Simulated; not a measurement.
## Ga2Se3 (Cc): G0W0 under other settings

Aim: change settings of a G0W0 run on Ga2Se3 (Cc) and see what moves.

Program: an electronic-structure code. Level of theory: G0W0 on LDA, plane waves, norm-conserving pseudopotentials. Results are calculated unless marked as measured.

### 1. Starting point

It takes space group Cc (No. 9, monoclinic). The conventional cell has a = 6.660 Å, b = 11.650 Å, c = 6.660 Å, α = 90.00°, β = 108.12°, γ = 90.00°. Nearest to Ga lie 4 Se at 2.32 to 2.47 Å. Nearest to Ga lie 4 Se at 2.34 to 2.48 Å. Nearest to Se lie 3 Ga at 2.47 Å. Nearest to Se lie 3 Ga at 2.42 to 2.48 Å. Se has 2 Ga at 2.32 to 2.34 Å nearest. Farther neighbours and most contacts between anions are not listed.

The cell and positions come from the Crystallography Open Database and are kept as given unless a step says otherwise.

### 2. The base run: 2×2×2 mesh, 557 empty bands, screening to 100 eV, norm-conserving files

G0W0 replaces the xc potential by the self-energy, built once from these orbitals. Only a window of levels is corrected, while the sums run over the empty bands that the input names. This step takes norm-conserving files.

File input.yaml:

```yaml
crystal:
  lattice:
    - [3.33, -5.825, 0.0]
    - [3.33, 5.825, 0.0]
    - [-2.0713146338, 0.0, 6.3297121331]
  atoms:
    - { symbol: Ga, position: [0.2131, 0.7267, 0.9967] }
    - { symbol: Ga, position: [0.7267, 0.2131, 0.4967] }
    - { symbol: Ga, position: [0.5798, 0.4202, 0.0] }
    - { symbol: Ga, position: [0.4202, 0.5798, 0.5] }
    - { symbol: Se, position: [0.6161, 0.1017, 0.1073] }
    - { symbol: Se, position: [0.1017, 0.6161, 0.6073] }
    - { symbol: Se, position: [0.2504, 0.414, 0.1116] }
    - { symbol: Se, position: [0.414, 0.2504, 0.6116] }
    - { symbol: Se, position: [0.9481, 0.7895, 0.1368] }
    - { symbol: Se, position: [0.7895, 0.9481, 0.6368] }
kpoints:
  mp_grid: { grid: [2, 2, 2] }
hamiltonian:
  xc: lda
  pseudopotentials: { kind: nc }
scf:
  occupations: { method: fixed }
gw:
  n_empty_bands: 557
  ecut_chi: 100
  qp_bands: [v3, c3]
  qp_kpoints: band_edges
  screening: { model: contour_deformation }
```

On the command line:

```
$ dft run input.yaml --threads 4 --pin off --max-ram 138240MiB --backend cuda --events-out ev --progress --plain --runs-dir out --devices 1 --max-vram 26GiB
```

Log:

```text
GPUs: using 1 of 1 available (devices: 1).
Engine: dft, x86_64-unknown-linux-gnu
Pseudopotentials: kind: nc
Pseudopotential: Ga, nc, valence charge 13, recommended cutoff 1088.45545 eV (normal), Ga.nc.paw (PseudoDojo's, or run here from an input of PseudoDojo's: the run reads no file of this project's for it)
Pseudopotential: Se, nc, valence charge 16, recommended cutoff 1170.089609 eV (normal), Se.nc.paw (PseudoDojo's, or run here from an input of PseudoDojo's: the run reads no file of this project's for it)
Functional definition: SPW92
  exchange = slater_x
  correlation = pw_c
concurrent solve slots: 3 of 4 are kept, ahead of what memory takes: no pass of the eigensolver takes more rounds on 3
device memory: the entry about to start is reckoned to put 5.9 GiB on a device that reports 41.6 GiB free (of which the cap on the GPU budget leaves the run 26.0 GiB)
GPU FFT provider: cuFFT
GPU libraries: cuBLAS 13.8.2, cuFFT 12.4.0, cuSOLVER 12.3.4
Crystal: 10 atoms, lattice volume = 245.558 Å³
Basis set: ecut = 1170.089609 eV, 22351 PW (Γ)
Bands: 89, of which v1, the nominal top of the filled ones, is band 74 counted from 1 (73 counted from 0)
Symmetry: 2 space group operations
Space group: Cc (ITA 9), of the structure as read, at distance tolerance 6.3e-5 Å
k-points: 6 of 8
Non-local potential: Ga, projectors of the file, l = 0: 2, l = 1: 2, l = 2: 2
Non-local potential: Se, projectors of the file, l = 0: 2, l = 1: 2, l = 2: 2
Initial density: superposition of atomic densities (chi_scale 0.1, normalization cell, long waves kept (reshape's long-wave potential 0.07 eV rms))
Initial wavefunctions: pseudopotential atomic-orbital guess
GPU buffer pool allocated for 421875 grid points (all kernels)
GPU transforms: local potential and band sums: pruned to the plane-wave sphere, on 75×75×75
Functional: x = slater, c = lda
SCF iter   1: F=—  HF=-28104.792752 eV  |F-HF|=—  |Δ(HF+E_count)|=         —  Δρ=4.74e-2  dr2=7.59e0  ethr=3.10e-3  ⟨swp⟩=5.0  Hψ=1659  notcnv=0  defer=74
preconditioner: auto → Resta (q_TF=auto, 2.508 Å⁻¹)  ε∞=3.2  [insulator: Δε(μ)=0.789 eV  Ē_g=15.055 eV  n_scr=64 (ndim 8)  ℏωp=22.2 eV  f_vac=0.018  ε∞_Penn≈3.2]
SCF iter   2: F=—  HF=-28102.412598 eV  |F-HF|=—  |Δ(HF+E_count)|=    2.38e0  Δρ=1.93e-2  dr2=8.97e-1  ethr=3.10e-3  ⟨swp⟩=3.3  Hψ=809  notcnv=0  defer=70
SCF iter   3: F=—  HF=-28102.157541 eV  |F-HF|=—  |Δ(HF+E_count)|=   2.55e-1  Δρ=5.84e-3  dr2=6.73e-2  ethr=6.06e-4  ⟨swp⟩=3.3  Hψ=866  notcnv=0  defer=78
SCF iter   4: F=—  HF=-28102.143702 eV  |F-HF|=—  |Δ(HF+E_count)|=   1.38e-2  Δρ=2.20e-3  dr2=6.11e-3  ethr=4.55e-5  ⟨swp⟩=3.0  Hψ=808  notcnv=0  defer=78
SCF iter   5: F=—  HF=-28102.141907 eV  |F-HF|=—  |Δ(HF+E_count)|=   1.79e-3  Δρ=4.91e-4  dr2=3.84e-4  ethr=4.13e-6  ⟨swp⟩=2.0  Hψ=746  notcnv=0  defer=78
[...]
NSCF: frozen V_eff on 1 k-points
device memory: the entry about to start is reckoned to put 1.7 GiB on a device that reports 41.5 GiB free (of which the cap on the GPU budget leaves the run 26.0 GiB)
NSCF: frozen V_eff on 1 k-points
SCF converged after 8 iterations
Free energy (F): -28102.141989 eV
Harris-Foulkes:  -28102.141988 eV  (|F-HF|=1.37e-8)
Internal energy: -28102.141989 eV  (E = F + TS)
E sigma→0 (E₀):  -28102.141989 eV
Fermi energy:    7.463983 eV
--- Per-component energies (eV) ---
  E_band       = -2610.592504
  E_kinetic    = 19602.106113
  E_local      = -23308.724700  (includes V_loc(G=0)·N_el)
  E_nonlocal   = -12459.699629
  E_hartree    = 8890.395044
  E_xc         = -6134.383758
  E_vxc        = -4225.069233  (∫ρ·V_xc dr)
  E_ewald      = -14691.835058
  E_smearing   = -0.000000  (= −TS)
  E_closure    = 0.000000  (closes the sum)
  Σ components = -28102.141989   (vs F -28102.141989, Δ=0.00e0)
--- Band table (eV; the first three rows and the last of 6) ---
  k-point 0: bands = [... 70 lower, 6.4773, 6.9520, 7.2742, 7.4640, 8.4292, 9.0439, 9.8495, 10.3077, ... 11 higher]
  k-point 1: bands = [... 70 lower, 6.5188, 6.5188, 7.0496, 7.0496, 9.4626, 9.4626, 10.1162, 10.1162, ... 11 higher]
  k-point 2: bands = [... 70 lower, 5.7964, 5.9991, 6.5271, 7.2713, 9.7778, 9.9305, 10.0353, 10.5872, ... 11 higher]
  k-point 5: bands = [... 70 lower, 5.7071, 5.7071, 6.6052, 6.6052, 9.9894, 9.9894, 10.1755, 10.1755, ... 11 higher]
--- G₀W₀: contour deformation, 7 samples at zero and on the imaginary axis and 1 off it, 8 q-points, 557 empty bands' worth ---
  eigenvalues of the whole cell's RPA ε∞ on this k-mesh (on a slab, of 1 + 4πα/V) = 13.3250, 15.4383, 20.9875; static W/v taken at q = 0 is 0.061107
  bands read: the sum over 631 bands ends inside a degenerate multiplet in 2 slots, whose members it reads at an even weight; the widest, k=1: bands 631 to 632 (counted from 1) at 1/2 each
  gw.qp_kpoints: band_edges: 6 of 6 stored k-points solved, in 1 pass; an edge of the gap read off the rows below is read off those points alone
    ik  band        ε_KS         Σx   Σc(E_QP)       V_xc       Z   E_QP_lin       E_QP  E_QP is
     0    72      6.9520   -18.6022     1.9361   -16.3880  0.7316     6.6707     6.6739  root
     0    73      7.2742   -18.2303     1.9982   -15.9381  0.7260     6.9764     6.9802  root
     0    74      7.4640   -18.1245     2.0546   -15.7594  0.7237     7.1492     7.1535  root
     0    75      8.4292   -10.4233    -3.8453   -14.9243  0.7520     9.1087     9.0850  root
     0    76      9.0439    -9.7150    -3.9471   -14.2783  0.7507     9.6804     9.6601  root
     0    77      9.8495    -8.3926    -4.1823   -13.0804  0.7495    10.3682    10.3551  root
     1    72      6.5188   -18.1945     2.0513   -15.8471  0.7274     6.2189     6.2228  root
     1    73      7.0496   -17.8401     2.1525   -15.3630  0.7196     6.7199     6.7251  root
[...]
5    74      6.6052   -17.0909     2.3175   -14.4261  0.7066     6.2513     6.2580  root
     5    75      9.9894    -9.4509    -4.1015   -14.1304  0.7467    10.5856    10.5674  root
     5    76      9.9894    -9.4509    -4.1015   -14.1304  0.7467    10.5856    10.5674  root
     5    77     10.1755   -10.4017    -4.1286   -15.1406  0.7398    10.8069    10.7859  root
```

Run time: 32 s. Hardware: 1 × NVIDIA H100 80GB HBM3 (shared by 3 runs) with 4 threads of AMD EPYC 7R13 (Zen 3), shared host; peak memory 3.6 GiB.

This step gave:

| Item | Value |
| --- | --- |
| bands summed | 631 |
| RPA ε∞ on this mesh (eigenvalues) | 13.33, 15.44, 20.99 |
| plane waves in the screening matrix | 577 |
| q-points in the mesh | 8 |
| G0W0 gap on the mesh | 1.931 eV |
| k of the valence top | 0, 0, 0 |
| k of the conduction bottom | 0, 0, 0 |
| starting gap on the mesh | 0.9652 eV |
| Z at the valence top | 0.7237 |
| Z at the conduction bottom | 0.7520 |
| least direct G0W0 gap on the computed points | 1.931 eV |

The gap on the mesh goes from 0.97 eV to 1.93 eV, a correction of +0.97 eV. Between the two edge states, bare exchange in place of the xc potential would open the gap by 6.87 eV, and correlation takes back 5.90 eV.

### 3. Variant: norm-conserving files, smooth pair densities

input.yaml: that of step 2 with these lines changed.

```diff
@@ -24,4 +24,4 @@
 gw:
-  n_empty_bands: 557
-  ecut_chi: 100
+  n_empty_bands: 398
+  ecut_chi: 80
   qp_bands: [v3, c3]
@@ -29 +29,2 @@
   screening: { model: contour_deformation }
+  pair_densities: pseudo
```

Log:

```text
GPUs: using 1 of 1 available (devices: 1).
[...]
GPU FFT provider: cuFFT
GPU libraries: cuBLAS 13.8.2, cuFFT 12.4.0, cuSOLVER 12.3.4
Crystal: 10 atoms, lattice volume = 245.558 Å³
Basis set: ecut = 1170.089609 eV, 22351 PW (Γ)
Bands: 89, of which v1, the nominal top of the filled ones, is band 74 counted from 1 (73 counted from 0)
[... 1 set-up line as in the run before ...]
[...]
k-points: 6 of 8
[...]
GPU buffer pool allocated for 421875 grid points (all kernels)
[...]
SCF iter   1: F=—  HF=-28104.792752 eV  |F-HF|=—  |Δ(HF+E_count)|=         —  Δρ=4.74e-2  dr2=7.59e0  ethr=3.10e-3  ⟨swp⟩=5.0  Hψ=1659  notcnv=0  defer=74
[...]
SCF iter   8: F=-28102.141989 eV  HF=-28102.141988 eV  |F-HF|=1.37e-8  |Δ(HF+E_count)|=   7.11e-7  Δρ=7.72e-6  dr2=7.18e-8  ethr=6.76e-11  ⟨swp⟩=11.8  Hψ=3136  notcnv=0
SCF 1 converged in 8 iterations: F = -28102.141989 eV  dr2 = 7.18e-8
[...]
NSCF: frozen V_eff on 6 k-points
[...]
G₀W₀ screening: q 1/6
[... further progress lines ...]
[...]
SCF converged after 8 iterations
Free energy (F): -28102.141989 eV
[...]
Internal energy: -28102.141989 eV  (E = F + TS)
E sigma→0 (E₀):  -28102.141989 eV
Fermi energy:    7.463983 eV
[...]
--- Band table (eV; the first three rows and the last of 6) ---
  k-point 0: bands = [... 70 lower, 6.4773, 6.9520, 7.2742, 7.4640, 8.4292, 9.0439, 9.8495, 10.3077, ... 11 higher]
  k-point 1: bands = [... 70 lower, 6.5188, 6.5188, 7.0496, 7.0496, 9.4626, 9.4626, 10.1162, 10.1162, ... 11 higher]
  k-point 2: bands = [... 70 lower, 5.7964, 5.9991, 6.5271, 7.2713, 9.7778, 9.9305, 10.0353, 10.5872, ... 11 higher]
  k-point 5: bands = [... 70 lower, 5.7071, 5.7071, 6.6052, 6.6052, 9.9894, 9.9894, 10.1755, 10.1755, ... 11 higher]
[...]
0    72      6.9520   -17.8619     2.5324   -14.6151  0.7344     6.2054     6.2375  root
     0    73      7.2742   -17.5908     2.5819   -14.2879  0.7288     6.5188     6.5532  root
     0    74      7.4640   -17.5280     2.6378   -14.1579  0.7265     6.6953     6.7318  root
     0    75      8.4292    -9.7176    -3.4986   -13.3441  0.7532     8.5576     8.5570  root
     0    76      9.0439    -8.8554    -3.6728   -12.7404  0.7519     9.2577     9.2560  root
     0    77      9.8495    -7.4879    -3.9525   -11.7014  0.7509    10.1134    10.1105  root
     1    72      6.5188   -17.5772     2.6423   -14.2106  0.7298     5.7600     5.7945  root
     1    73      7.0496   -17.3271     2.7307   -13.8592  0.7222     6.2724     6.3124  root
[...]
5    74      6.6052   -16.7297     2.8678   -13.1338  0.7088     5.8344     5.8771  root
     5    75      9.9894    -8.5526    -3.8071   -12.5778  0.7481    10.2094    10.2075  root
     5    76      9.9894    -8.5526    -3.8071   -12.5778  0.7481    10.2094    10.2075  root
     5    77     10.1755    -9.4761    -3.7563   -13.4111  0.7414    10.3554    10.3542  root
```

Run time: 13 s. Hardware: 1 × NVIDIA H100 80GB HBM3 (shared by 3 runs) with 4 threads; peak memory 2.8 GiB.

The G0W0 gap on the mesh is 1.825 eV.

Against the base:

```csv
setting,base,variant
empty bands,557,398
screening cutoff (eV),100,80
pair densities,-,pseudo
```

```csv
quantity,variant,base
starting gap on the mesh,0.965,0.965
G0W0 gap on the mesh,1.825,1.931
least direct G0W0 gap on the computed points,1.825,1.931
Z at the valence top,0.726,0.724
Z at the conduction bottom,0.753,0.752
```

### 4. Results

```json
{
 "base": "1.93 eV, 32 s",
 "norm-conserving files, smooth pair densities": "1.83 eV, 13 s"
}
```

What this shows: Norm-conserving files, smooth pair densities: the gap moves by −0.11 eV and the time by a factor of 0.42. The variant differs from the base in empty bands, screening cutoff and pair densities together, so the change can't be laid to one of them. All runs here use a coarse mesh and modest cutoffs; they test settings and are not final values. The 2×2×2 mesh is coarse for this cell (its supercell is 13 Å along the shortest edge). The RPA ε∞ on it, from the LDA start, is 13.33, 15.44 and 20.99; such meshes misread the long-range screening, most where the gap is narrow. The many-body steps are scalar-relativistic: spin-orbit coupling is not in them.

[Paths, hosts, dates, memory and timing lines, banners, echoed tables and standing remarks are left out of the program output.]

[Logs are printed without paths, hosts, clocks, repeated set-up lines and the standing remarks that a program may print on its own settings, such as how far it seeks lower states.]

[Runs of the session that timed out or met a known fault of the program may be left out.]

[Cells called generated may have been cut or substituted from an entry of the Crystallography Open Database or the Materials Project.]

[Hosts, paths, dates, database ids (printed as entryN), source tags and the programs' standing remarks are cut or masked in the printed files.]
